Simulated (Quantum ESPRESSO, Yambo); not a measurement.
# Excitons of CuI (Marshite): kernels and approximations, part 4 of 4

How far does the k mesh set the exciton binding of CuI (Marshite)?

Quantum ESPRESSO 7.5 and Yambo 5.3.0; PBE and many-body steps on it, plane waves. Known limits of the many-body steps: not at the basis limit; d shell near the gap, gap tends to lie low; no spin-orbit coupling; bindings not settled in the k mesh.

So far. Step 17 (Empty states on the mesh, 10×10×10 mesh, 35 bands): On this mesh the gap is 1.096 eV. Step 19 (k mesh (10×10×10)): The lowest state lies at 1.491 eV, 0.156 eV under the direct gap.

The database entry behind the starting cell differs from later determinations by our own check (about 0.15 % long (mineral sample)), so it need not match the best structure at ambient conditions.

In doubt: a PseudoDojo file used here is known to give poor structures and forces, which bears on pressures, cells, forces and phonons.

### Step 20. Triplet (no exchange term)

Level of this step: Bethe-Salpeter equation on PBE with a scissors shift, plane waves, norm-conserving pseudopotentials (Yambo).

The input, bse13.in:

```
optics
bss
bse
em1s
dipoles
rim_cut
RandQpts= 1000000
RandGvec= 1 RL
Chimod= "HARTREE"
BSKmod= "SEX"
BSEmod= "resonant"
BSSmod= "d"
BSENGexx= 1 RL
BSENGBlk= 4 Ry
% BSEQptR
 1 | 1 |
%
% BSEBands
 20 | 23 |
%
% BEnRange
 0 | 4 | eV
%
% BDmRange
 0.1 | 0.1 | eV
%
BEnSteps= 81
% BLongDir
 1 | 0 | 0 |
%
% BndsRnXs
 14 | 35 |
%
NGsBlkXs= 4 Ry
% LongDrXs
 1 | 1 | 1 |
%
% KfnQP_E
 0.55 | 1.0 | 1.0 |
%
WRbsWF
FFTGvecs= 38 Ry
```

Launch:

```bash
$ OMP_NUM_THREADS=1 mpirun -n 8 yambo -F bse13.in -J bse13,bse12_W -C bse13 > bse13.log
```

Output:

```text
 Yambo, version 5.3.0

 [02] CORE Variables Setup
 =========================

  [... cell, symmetries and grids as in the set-up ...]

  [02.05] Energies & Occupations
  ==============================

  [X] === General ===
  [X] Electronic Temperature                        :  0.000000  0.000000 [eV K]
  [X] Bosonic    Temperature                        :  0.000000  0.000000 [eV K]
  [X] Finite Temperature mode                       : no
  [X] El. density                                   :  0.78968E+24 [cm-3]
[...]
=========================================

  [WARNING] [r,Vnl^pseudo] included in position and velocity dipoles.

  [WARNING] In case H contains other non local terms, these are neglected

 [07] Static Dielectric Matrix
 =============================

    [08.01.05.02] Main kernel loop
    ==============================

    [08.01.05.03] Wave-Function Phases
    ==================================

    [BSE] WF phases found       :  46.39849 [o/o]

   [08.01.06] BSE solver(s) @q1
   ============================

   [SLK-Digonalization]  Pools        :  2
   [SLK-Digonalization]  BLACS grid   :  2  2

   [08.01.07] Diago Solver @q1
   ===========================

 [11] Game Over & Game summary
```

Hardware: 8 MPI ranks of Arm Neoverse V2, shared host.

The lowest triplet lies at 1.489 eV; without spin-orbit coupling triplets are dark, so no spectrum is read.

### Step 21. Empty states on the mesh, 12×12×12 mesh, 35 bands

This step: Quantum ESPRESSO 7.5; DFT, PBE, plane waves, norm-conserving pseudopotentials.

The input, pw.in:

```
&control
  calculation = 'nscf'
  prefix = 'x'
  outdir = 'o'
  pseudo_dir = 'pseudo'
/
&system
  ibrav = 0
  nat = 2
  ntyp = 2
  ecutwfc = 84.0
  nbnd = 35
  force_symmorphic = .true.
/
&electrons
  conv_thr = 1e-9
  electron_maxstep = 80
  diago_full_acc = .true.
  diago_thr_init = 5e-6
/
ATOMIC_SPECIES
  Cu 63.546 Cu.upf
  I 126.9 I.upf
CELL_PARAMETERS angstrom
  0.0000000000 3.0315000000 3.0315000000
  3.0315000000 -0.0000000000 3.0315000000
  3.0315000000 3.0315000000 0.0000000000
ATOMIC_POSITIONS crystal
  Cu 0.2500000000 0.2500000000 0.2500000000
  I 0.0000000000 0.0000000000 0.0000000000
K_POINTS automatic
  12 12 12 0 0 0
```

Launch:

```bash
$ OMP_NUM_THREADS=1 mpirun -n 8 pw.x -nk 4 -in pw.in > pw.out
```

Output:

```text
[banner, memory and clock lines left out]
Program PWSCF v.7.5 starts

     Atomic positions and unit cell read from directory:
     o/x.save/

     Message from routine setup:
     using ibrav=0 with symmetry is DISCOURAGED, use correct ibrav instead

     bravais-lattice index     =            0
     lattice parameter (alat)  =       8.1016  a.u.
     unit-cell volume          =     376.0099 (a.u.)^3
     number of atoms/cell      =            2
     number of atomic types    =            2
     number of electrons       =        44.00
[...]
-167.0560-113.9829-113.9829-113.9828-102.3482 -59.7749 -59.7749 -59.7749
[...]
23.5089  28.6725  28.6725

          k = 0.1179 0.1179-0.1179 (  4870 PWs)   bands (ev):

  -167.0560-113.9828-113.9828-113.9828-102.3482 -59.7748 -59.7748 -59.7748
[...]
5.5089   7.3098   7.3098   8.2966   8.9664   8.9664  11.1872  14.0221
    14.3750  14.3750  17.9718  17.9718  18.2500  19.6797  21.8504  21.8504
    24.7802  27.3704  27.3704

          k = 0.1768 0.1768-0.1768 (  4873 PWs)   bands (ev):

     [... further k-points ...]

     highest occupied, lowest unoccupied level (ev):     9.1591   10.2556

     XML data file, pseudopotentials, collected wavefunctions
```

It took 8.3 s on 8 MPI ranks; peak memory 0.43 GiB.

This step gave:

```yaml
gap: 1.096 eV
k_of_the_valence_top: 0, 0, 0
k_of_the_conduction_bottom: 0, 0, 0
least_direct_gap: 1.096 eV
k_points_computed: 72
lowest_point_of_the_top_converged_band_above_the_valence_top: 15.57 eV
```

On this mesh the gap is 1.096 eV.

### Step 22. Conversion and set-up

This step: Yambo 5.3.0; conversion and set-up on PBE, plane waves, norm-conserving pseudopotentials.

Launch:

```bash
$ (cd o/x.save; p2y > p2y.log; mv SAVE ../..); yambo > setup.log
```

Output:

```text
 Yambo, version 5.3.0

 [02] CORE Variables Setup
 =========================

  [02.01] Unit cells
  ==================

  Cell kind             :  FCC
  Atoms in the cell     :  Cu  I
  number of Cu atoms    :  1
  number of I  atoms    :  1

  List of atomic masses
  Mass of Cu    :  63.54600
  Mass of I     :  126.9000

  List of atomic coordinates    : [cc]
  Cu1       :  2.864352  2.864352  2.864352  order 1
  I1       :  0.000000  0.000000  0.000000  order 2

  Alat factors          :  5.728705  5.728705  5.728705 [a.u.]
  Direct lattice volume :  376.0099 [a.u.]
[...]
Q [ 2]         [rlu]: -0.29962E-17 -0.29962E-17  0.83333E-01
 Q [ 3]         [rlu]:  0.54360E-17  0.54360E-17  0.16667
[...]
Q [ 8]         [rlu]: -0.12074E-17  0.83333E-01  0.83333E-01
 Q [ 9]         [rlu]: -0.29962E-17  0.83333E-01  0.16667
 Q [10]         [rlu]: -0.84418E-17  0.83333E-01  0.25000
     [... 38 further rows ...]
 Q [49]         [rlu]:  0.083333  0.250000  0.333333
 Q [50]         [rlu]:  0.083333  0.250000  0.416667

 Remaining 22 points informations can be written running with -fatlog

  [03.01] X indexes
  =================

   [03.01.01] Sigma indexes
   ========================

 [06] Game Over & Game summary
```

### Step 23. k mesh (12×12×12)

This step: Bethe-Salpeter equation on PBE with a scissors shift, plane waves, norm-conserving pseudopotentials.

bse15.in, as its differences from bse13.in of step 20:

```diff
@@ -12,3 +12,3 @@
 BSSmod= "d"
-BSENGexx= 1 RL
+BSENGexx= 20 Ry
 BSENGBlk= 4 Ry
```

Launch:

```bash
$ OMP_NUM_THREADS=1 mpirun -n 8 yambo -F bse15.in -J bse15 -C bse15 > bse15.log
```

Output:

```text
 Yambo, version 5.3.0

 [02] CORE Variables Setup
 =========================

  [... cell, symmetries and grids as in the set-up ...]

  [02.05] Energies & Occupations
  ==============================

  [X] === General ===
  [X] Electronic Temperature                        :  0.000000  0.000000 [eV K]
  [X] Bosonic    Temperature                        :  0.000000  0.000000 [eV K]
  [X] Finite Temperature mode                       : no
  [X] El. density                                   :  0.78968E+24 [cm-3]
[...]
==========================================================

   [BSE] Exchange components :   561
   [BSE] Correlation components :    65   385

    [08.01.05.01] Screened interaction header I/O
    =============================================

    [08.01.05.02] Main kernel loop
    ==============================

    [08.01.05.03] Wave-Function Phases
    ==================================

    [BSE] WF phases found       :  51.38166 [o/o]

   [08.01.06] BSE solver(s) @q1
   ============================

   [SLK-Digonalization]  Pools        :  2
   [SLK-Digonalization]  BLACS grid   :  2  2

   [08.01.07] Diago Solver @q1
   ===========================

 [11] Game Over & Game summary
```

This step gave:

| Quantity | Value |
| --- | --- |
| transitions in the window | 5184 |
| direct gap of the transition levels | 1.646 eV |
| lowest state | 1.515 eV |
| first strong exciton (over a fiftieth of the strongest listed) | 1.515 eV |
| binding of the lowest state below the direct gap | 0.1319 eV |
| Coulomb term of one mesh cell | 0.1466 eV |

The binding is 0.90 times the screened Coulomb term of one mesh cell (0.15 eV), so it is not shown settled.

The lowest state lies at 1.515 eV, 0.132 eV under the direct gap.

Field along x; broadening 0.1 eV; transition window only. Limits: finite bands, cutoff and mesh; d shell near the gap, gap tends to lie low; no spin-orbit coupling; exciton not shown settled in the k mesh. ε₂ against photon energy; read off at these points:

```csv
photon energy (eV),BSE,no electron-hole interaction
0.00,0.0445,0.0291
0.15,0.0503,0.0321
0.30,0.0575,0.0357
0.40,0.0634,0.0385
0.55,0.0744,0.0435
0.70,0.0895,0.0500
0.85,0.111,0.0585
0.95,0.132,0.0661
1.10,0.183,0.0822
1.25,0.297,0.110
1.40,0.698,0.175
1.50,1.37,0.294
1.65,0.914,0.726
1.80,1.52,0.418
1.95,3.26,0.615
2.05,1.87,1.29
2.20,2.00,1.09
2.35,2.47,1.10
2.50,2.91,1.21
2.60,3.93,1.30
2.75,3.80,1.65
2.90,4.98,1.68
3.05,5.28,2.37
3.10,5.55,2.66
3.15,5.41,2.80
3.30,3.96,2.76
3.45,3.43,3.95
3.60,2.23,4.00
3.70,1.97,4.54
3.85,2.76,3.62
4.00,3.67,2.70
```

### Step 24. Triplet (no exchange term)

bse16.in, as its differences from bse15.in of step 23:

```diff
@@ -12,3 +12,3 @@
 BSSmod= "d"
-BSENGexx= 20 Ry
+BSENGexx= 1 RL
 BSENGBlk= 4 Ry
```

Launch:

```bash
$ OMP_NUM_THREADS=1 mpirun -n 8 yambo -F bse16.in -J bse16,bse15_W -C bse16 > bse16.log
```

Output:

```text
 Yambo, version 5.3.0

 [02] CORE Variables Setup
 =========================

  [... cell, symmetries and grids as in the set-up ...]

  [02.05] Energies & Occupations
  ==============================

  [X] === General ===
  [X] Electronic Temperature                        :  0.000000  0.000000 [eV K]
  [X] Bosonic    Temperature                        :  0.000000  0.000000 [eV K]
  [X] Finite Temperature mode                       : no
  [X] El. density                                   :  0.78968E+24 [cm-3]
[...]
=========================================

  [WARNING] [r,Vnl^pseudo] included in position and velocity dipoles.

  [WARNING] In case H contains other non local terms, these are neglected

 [07] Static Dielectric Matrix
 =============================

    [08.01.05.02] Main kernel loop
    ==============================

    [08.01.05.03] Wave-Function Phases
    ==================================

    [BSE] WF phases found       :  51.38166 [o/o]

   [08.01.06] BSE solver(s) @q1
   ============================

   [SLK-Digonalization]  Pools        :  2
   [SLK-Digonalization]  BLACS grid   :  2  2

   [08.01.07] Diago Solver @q1
   ===========================

 [11] Game Over & Game summary
```

The lowest triplet lies at 1.513 eV; without spin-orbit coupling triplets are dark, so no spectrum is read.

### Step 25. Spectrum in a wider window

The input, bse17.in:

```
optics
bss
bse
em1s
dipoles
rim_cut
RandQpts= 1000000
RandGvec= 1 RL
Chimod= "HARTREE"
BSKmod= "SEX"
BSEmod= "resonant"
BSSmod= "h"
BSENGexx= 20 Ry
BSENGBlk= 4 Ry
% BSEQptR
 1 | 1 |
%
% BSEBands
 20 | 26 |
%
% BEnRange
 0 | 7 | eV
%
% BDmRange
 0.1 | 0.1 | eV
%
BEnSteps= 141
% BLongDir
 1 | 0 | 0 |
%
% BndsRnXs
 14 | 35 |
%
NGsBlkXs= 4 Ry
% LongDrXs
 1 | 1 | 1 |
%
% KfnQP_E
 0.55 | 1.0 | 1.0 |
%
BSHayTrs= -0.02
FFTGvecs= 38 Ry
```

Launch:

```bash
$ OMP_NUM_THREADS=1 mpirun -n 8 yambo -F bse17.in -J bse17,bse15_W -C bse17 > bse17.log
```

Output:

```text
 Yambo, version 5.3.0

 [02] CORE Variables Setup
 =========================

  [... cell, symmetries and grids as in the set-up ...]

  [02.05] Energies & Occupations
  ==============================

  [X] === General ===
  [X] Electronic Temperature                        :  0.000000  0.000000 [eV K]
  [X] Bosonic    Temperature                        :  0.000000  0.000000 [eV K]
  [X] Finite Temperature mode                       : no
  [X] El. density                                   :  0.78968E+24 [cm-3]
[...]
============================

   [08.01.07] Haydock Solver in the optics basis @q1 using the hermitian scheme
   ============================================================================

   Accuracy (requested)      : -0.020000 [o/o]

   [WARNING] [EPS_extend] Possible inaccuracy in the EPS prolungation

   [WARNING] [EPS_extend] Possible inaccuracy in the EPS prolungation

   [WARNING] [EPS_extend] Possible inaccuracy in the EPS prolungation

[...]
[WARNING] [EPS_extend] Possible inaccuracy in the EPS prolungation

   [WARNING] [EPS_extend] Possible inaccuracy in the EPS prolungation
   Iterations                :  115

 [11] Game Over & Game summary
```

Numbers from this step:

* transitions in the window: 20736
* direct gap of the transition levels: 1.646 eV

The program warns that the window of bands cuts a degenerate level, which breaks the symmetry of states and spectrum.

### Step 26. The runs together

```csv
run,mesh,transitions,broadening (eV),direct gap (eV),lowest state (eV),binding (eV),mesh cell's term (eV),tallest peak (eV),height
excitons,4×4×4,192,0.1,1.646,1.394,0.252,0.282,2.75,22.3
triplet (no exchange term),4×4×4,192,0.1,1.646,1.381,0.265,0.282,-,-
k mesh (6×6×6),6×6×6,648,0.1,1.646,1.416,0.231,0.260,2.45,10.1
triplet (no exchange term),6×6×6,648,0.1,1.646,1.411,0.235,0.260,-,-
k mesh (8×8×8),8×8×8,1536,0.1,1.646,1.457,0.189,0.212,2.90,7.66
triplet (no exchange term),8×8×8,1536,0.1,1.646,1.455,0.191,0.212,-,-
k mesh (10×10×10),10×10×10,3000,0.1,1.646,1.491,0.156,0.174,3.05,6.83
triplet (no exchange term),10×10×10,3000,0.1,1.646,1.489,0.157,0.174,-,-
k mesh (12×12×12),12×12×12,5184,0.1,1.646,1.515,0.132,0.147,3.10,5.55
triplet (no exchange term),12×12×12,5184,0.1,1.646,1.513,0.133,0.147,-,-
spectrum in a wider window,12×12×12,20736,0.1,1.646,-,-,-,4.40,10.6
```

### Step 27. What came out

```yaml
excitons: lowest state 1.394 eV (not settled in the k mesh)
triplet_no_exchange_term: lowest state 1.381 eV (not settled in the k mesh)
k_mesh_6x6x6: lowest state 1.416 eV (not settled in the k mesh)
triplet_no_exchange_term: lowest state 1.411 eV (not settled in the k mesh)
k_mesh_8x8x8: lowest state 1.457 eV (not settled in the k mesh)
triplet_no_exchange_term: lowest state 1.455 eV (not settled in the k mesh)
k_mesh_10x10x10: lowest state 1.491 eV (not settled in the k mesh)
triplet_no_exchange_term: lowest state 1.489 eV (not settled in the k mesh)
k_mesh_12x12x12: lowest state 1.515 eV (not settled in the k mesh)
triplet_no_exchange_term: lowest state 1.513 eV (not settled in the k mesh)
```

In words: On the 4×4×4 mesh the lowest exciton lies at 1.394 eV, 0.252 eV below the direct gap; one cell of the mesh carries a screened Coulomb term of 0.28 eV, so this binding is not shown settled. Between the two densest meshes the binding falls by 0.86 of the fall in the mesh cell's term (the screened Coulomb energy of a charge repeated on the supercell that the mesh stands for). The binding is still 0.9 times that term, so the mesh does not resolve the exciton and no limit can be drawn. Triplet (no exchange term), against «excitons (4×4×4)»: the lowest state moves by −0.013 eV (keys changed: BSENGexx). Triplets are dark. k mesh (6×6×6), against «excitons (4×4×4)»: the lowest state moves by +0.022 eV. Triplet (no exchange term), against «k mesh (6×6×6)»: the lowest state stays within 0.01 eV (keys changed: BSENGexx). Triplets are dark. k mesh (8×8×8), against «k mesh (6×6×6)»: the lowest state moves by +0.041 eV. Triplet (no exchange term), against «k mesh (8×8×8)»: the lowest state stays within 0.01 eV (keys changed: BSENGexx). Triplets are dark. k mesh (10×10×10), against «k mesh (8×8×8)»: the lowest state moves by +0.033 eV. Triplet (no exchange term), against «k mesh (10×10×10)»: the lowest state stays within 0.01 eV (keys changed: BSENGexx). Triplets are dark. k mesh (12×12×12), against «k mesh (10×10×10)»: the lowest state moves by +0.024 eV. Triplet (no exchange term), against «k mesh (12×12×12)»: the lowest state stays within 0.01 eV (keys changed: BSENGexx). Triplets are dark. Lines within a few meV of each other can be one level split by numerical noise, or distinct levels. Screening is static and electronic alone, and only transitions inside the band window count. A d shell, filled or nearly so, lies near the gap. One-shot GW converges very slowly in bands there, not always from below, and on a semilocal start the gap tends to come out low; starts rich in exact exchange can overshoot instead. The many-body steps are scalar-relativistic: spin-orbit coupling is not in them.

[Paths, hosts, dates, memory and timing lines, banners, echoed tables and standing remarks are left out of the program output.]

[Logs are printed without paths, hosts, clocks, repeated set-up lines and the standing remarks that a program may print on its own settings, such as how far it seeks lower states.]

[Runs of the session that timed out or met a known fault of the program may be left out.]

[Hosts, paths, dates, database ids (printed as entryN), source tags and the programs' standing remarks are cut or masked in the printed files.]
